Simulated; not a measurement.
# Resistivity times mean free path of lead, from its ballistic conductance normal to (111)

The resistance of a very short metal line does not fall to zero with its length, because the metal has only a finite number of channels to carry current. For a nanometre contact or line of face-centred cubic lead, the designer therefore needs two quantities. One is the product $\rho\lambda$ of resistivity and mean free path, which depends on the Fermi surface alone if $\lambda$ is the same for all electrons. The other is the length at which scattering inside the line begins to outweigh the channel limit. The first route taken below from the conductance to $\rho\lambda$ contains an error, which a check exposes and which is then corrected.

## Counting the channels

Let the current flow along $z$, normal to (111). In a conductor of length $\ell$, a state with velocity $v_z>0$ carries the current $ev_z/\ell$. For one transverse wavevector and one spin, the right-moving states per length and energy number

$$\frac{1}{2\pi}\frac{dk_z}{dE}=\frac{1}{hv_z}.$$

A small voltage $V$ opens an energy window $eV$, so that

$$I=\int_0^{eV}ev_z\,\frac{1}{hv_z}\,dE=\frac{e^2}{h}V .$$

The velocity cancels, and each open channel conducts $e^2/h$ per spin.

A cross-section $A$ holds one transverse wavevector per $(2\pi)^2/A$. The number of channels per spin is therefore

$$M=\frac{A\,S_\perp}{(2\pi)^2},\qquad S_\perp=\int_{v_z>0}n_z\,dS,\qquad n_z=\frac{v_z}{|v|},$$

where $S_\perp$ is the projected area of the right-moving half of the Fermi surface, with overlapping sheets each counted. With both spins, $G/A=G_0M/A$.

| quantity | symbol | value | unit | origin |
| --- | --- | --- | --- | --- |
| open channels per spin in the cell's cross-section, zone and thermal mean at 300 K | $M$ | 1.273 | – | computed [1] |
| cross-section of the cell | $A$ | 10.61 | Å² | computed [1] |
| largest error estimate of the full conductance (mostly its k mesh) | $\delta_G$ | 4.4 | % | computed [1] |
| volume per atom in the ballistic calculation | $V_1$ | 30.32 | Å³ | from the cell |
| volume per atom in the calculation of the Fermi-surface integral | $V_2$ | 31.83 | Å³ | computed [2] |
| phonon-limited resistivity at 300 K | $\rho$ | 13.44 | µΩ cm | computed [2] |
| length of the line | $L$ | 5 | nm | chosen condition |
| side of its square section | $w$ | 10 | nm | chosen condition |

[1] Computed: unnamed code, plane-wave DFT, LDA, PAW files; ballistic transport by layer matching (Landauer), zero bias.

[2] Computed: unnamed code, DFT PBE, scalar-relativistic, plane waves, PAW.

Constants: $G_0$ = 7.7481×10⁻⁵ S.

The conductance and the resistivity are both computed, in separate calculations. The starting structure of one or more of the runs came from the Crystallography Open Database.

With $1\ \text{Å}^2=10^{-20}\ \text{m}^2$,

$$\frac{G}{A}=\frac{7.7481\times10^{-5}\ \text{S}\times1.273}{10.61\times10^{-20}\ \text{m}^2}=0.9296\times10^{15}\ \text{S/m}^2 .$$

## From conductance to mean free path

Without scattering, the resistance times area is $A/G$. A diffusive line has the resistance times area $\rho L$. The two are equal at a certain length, and since an electron travels about one mean free path before it scatters, that length is taken to be $\lambda$:

$$\rho\lambda=\frac{A}{G}=\frac{1}{0.9296\times10^{15}\ \text{S/m}^2}=10.76\times10^{-16}\ \Omega\,\text{m}^2 .$$

With $1\ \mu\Omega\,\text{cm}=10^{-8}\ \Omega\,\text{m}$,

$$\lambda=\frac{10.76\times10^{-16}\ \Omega\,\text{m}^2}{13.44\times10^{-8}\ \Omega\,\text{m}}=8.01\ \text{nm}.$$

## A check on free electrons

The relation $\rho\lambda=A/G$ ought to hold for a free-electron gas, where both sides are known. There $\rho=m/(ne^2\tau)$, $\lambda=v_F\tau$ and $n=k_F^3/3\pi^2$, so

$$\rho\lambda=\frac{mv_F}{ne^2}=\frac{3\pi^2\hbar}{e^2k_F^2}.$$

The projected area of the sphere is $S_\perp=\pi k_F^2$, which gives

$$\frac{A}{G}=\frac{h}{2e^2}\,\frac{4\pi^2}{\pi k_F^2}=\frac{4\pi^2\hbar}{e^2k_F^2}.$$

The second is larger than the first by a third, whatever the value of $k_F$. The fault therefore lies in the relation and not in the data for lead.

## Where the third came from

The error was to identify the crossover length with $\lambda$. The two kinds of transport weight the directions of motion differently, as appears when both are written as averages $\langle\cdot\rangle$ over the states at the Fermi level, with $g$ their density per volume and energy for both spins.

In the ballistic case, the voltage fills an extra energy range $eV$ of right-moving states only:

$$\frac{G}{A}=e^2g\,\frac{\langle|v_z|\rangle}{2}.$$

In the diffusive case, an electron gains the energy $e\mathcal{E}v_z\tau$ from a field $\mathcal{E}$ between collisions. The excess occupation, $g$ times this energy, carries $ev_z$ per electron, so the current density is $e^2g\mathcal{E}\langle v_z^2\tau\rangle$. With a constant mean free path, $\tau=\lambda/|v|$, and

$$\frac{1}{\rho\lambda}=e^2g\left\langle\frac{v_z^2}{|v|}\right\rangle .$$

On a sphere, with $u=|\cos\theta|$ evenly distributed between 0 and 1,

$$\langle|v_z|\rangle=v\int_0^1u\,du=\frac v2,\qquad \left\langle\frac{v_z^2}{|v|}\right\rangle=v\int_0^1u^2\,du=\frac v3 .$$

Hence $G/A=e^2gv/4$ and $1/(\rho\lambda)=e^2gv/3$, and the correct relation is

$$\rho\lambda=\frac{3}{4\,G/A}.$$

Lead does not have a single spherical Fermi surface; it has a hole sheet and a network of electron tubes. The relation asks for less than a sphere, however. The states are weighted by $dS/|v|$, so the speeds cancel and only the directions of the surface normals remain. Cubic symmetry fixes the area average of $n_z^2$ at $1/3$. The one approximation about shape is that the area average of $|n_z|$ is $1/2$.

The corrected values are

$$\rho\lambda=\frac{0.75}{0.9296\times10^{15}\ \text{S/m}^2}=8.068\times10^{-16}\ \Omega\,\text{m}^2,$$

$$\lambda=\frac{8.068\times10^{-16}\ \Omega\,\text{m}^2}{13.44\times10^{-8}\ \Omega\,\text{m}}=6.00\ \text{nm}.$$

## The crossover length

Let two sections of a line transmit the shares $T_1$ and $T_2$ of the incoming flux. Summing the repeated reflections between them without interference gives

$$T=\frac{T_1T_2}{1-(1-T_1)(1-T_2)},\qquad \frac{1-T}{T}=\frac{1-T_1}{T_1}+\frac{1-T_2}{T_2}.$$

The quantity $(1-T)/T$ adds along the line, so it equals $L/\lambda_b$ with some constant length $\lambda_b$. Then

$$T=\frac{\lambda_b}{\lambda_b+L},\qquad Rw^2=\frac{A}{G}\,\frac1T=\frac AG+\frac AG\frac{L}{\lambda_b}.$$

The last term must be $\rho L$, which gives the backscattering length $\lambda_b=(A/G)/\rho=4\lambda/3$:

$$\lambda_b=\frac{1}{0.9296\times10^{15}\ \text{S/m}^2\times13.44\times10^{-8}\ \Omega\,\text{m}}=8.00\ \text{nm}.$$

Apart from rounding, this is the length that was mistaken for $\lambda$. With the computed resistivity at 300 K, a lead line shorter than about 8 nm is more ballistic than diffusive.

For a line 5 nm long with a square section of side 10 nm, the two parts of the resistance are

$$R_b=\frac{1}{0.9296\times10^{15}\ \text{S/m}^2\times(10\times10^{-9}\ \text{m})^2}=10.8\ \Omega,$$

$$R_d=\frac{13.44\times10^{-8}\ \Omega\,\text{m}\times5\times10^{-9}\ \text{m}}{(10\times10^{-9}\ \text{m})^2}=6.72\ \Omega,$$

and the transmitted share is

$$T=\frac{8.00}{8.00+5}=0.615 .$$

The ballistic part arises where the line meets wide reservoirs. If these are also of lead, their spreading resistance, about $\rho/4a$ on each side for a contact of radius $a$, comes on top. With $a=w/2$ and the present $L=w/2$, each side adds as much as $R_d$. Diffuse walls and grain boundaries would raise $R_d$ itself.

The resistivity is the weakest input for the two lengths. Lead measured at room temperature resists markedly more than the computed value. A likely cause is that the scalar-relativistic calculation omits spin-orbit coupling, which in this heavy metal strengthens the scattering by phonons. Both lengths go as $1/\rho$, so a resistivity higher by half would bring the crossover down to roughly 5 nm, and the line above would sit close to the crossover. The product $\rho\lambda$ would not change.

## Against the Fermi-surface integral

| quantity | this estimate | held against | unit | estimate less reference |
| --- | --- | --- | --- | --- |
| product of resistivity and mean free path | 8.068 | 8.45 (a) | 10⁻¹⁶ Ω m² | −0.38 (−4.5 %) |

(a) Full calculation, as in [2].

The reference is a separate calculation that integrates $v_z^2/|v|$ over the Fermi surface, without the spherical step. It too assumes a constant mean free path, so the comparison does not test that assumption. In the full scattering calculation at 300 K the paths spread from roughly 4 to 11 nm, so the single $\lambda$ found above stands for an average.

The estimate is 4.5 % low, and the difference between the cells can account for most of this. The reference calculation has about 5 % more volume per atom. In $\rho\lambda=3A/(4G_0M)$, a uniform expansion that leaves the channel count $M$ unchanged raises $A$, and with it $\rho\lambda$, as the volume to the power two thirds. That would give about 3 % in the observed direction. The remaining 1 % or so lies well within the estimated error of the conductance, 4.4 %, which is mostly due to its k mesh.

The two results therefore agree, and no departure of the average $|n_z|$ from $1/2$ can be resolved for this face. The agreement need not carry over to other faces: $\rho\lambda$ is the same in every direction of a cubic crystal, but the ballistic conductance per area is not.

Wall times in the study that this comes from, which may hold more runs than are used here (Pb, 1 atom, cutoff 420 eV), on shared hosts:

| run | level | k-mesh | q-mesh | dense mesh | hardware | wall time |
| --- | --- | --- | --- | --- | --- | --- |
| cell relaxation | PBE | 10×10×10 | – | – | 4 threads of Arm Neoverse V1 | 1.2 s |
| DFPT phonons and electron-phonon coupling | PBE | 12×12×12 | 4×4×4 | 20×20×20 | 4 threads of Arm Neoverse V1 | 3.7 min |
| SCF and transmission | LDA | 14×14×14 | – | – | 2 threads of Arm Neoverse N1 | 58 s |
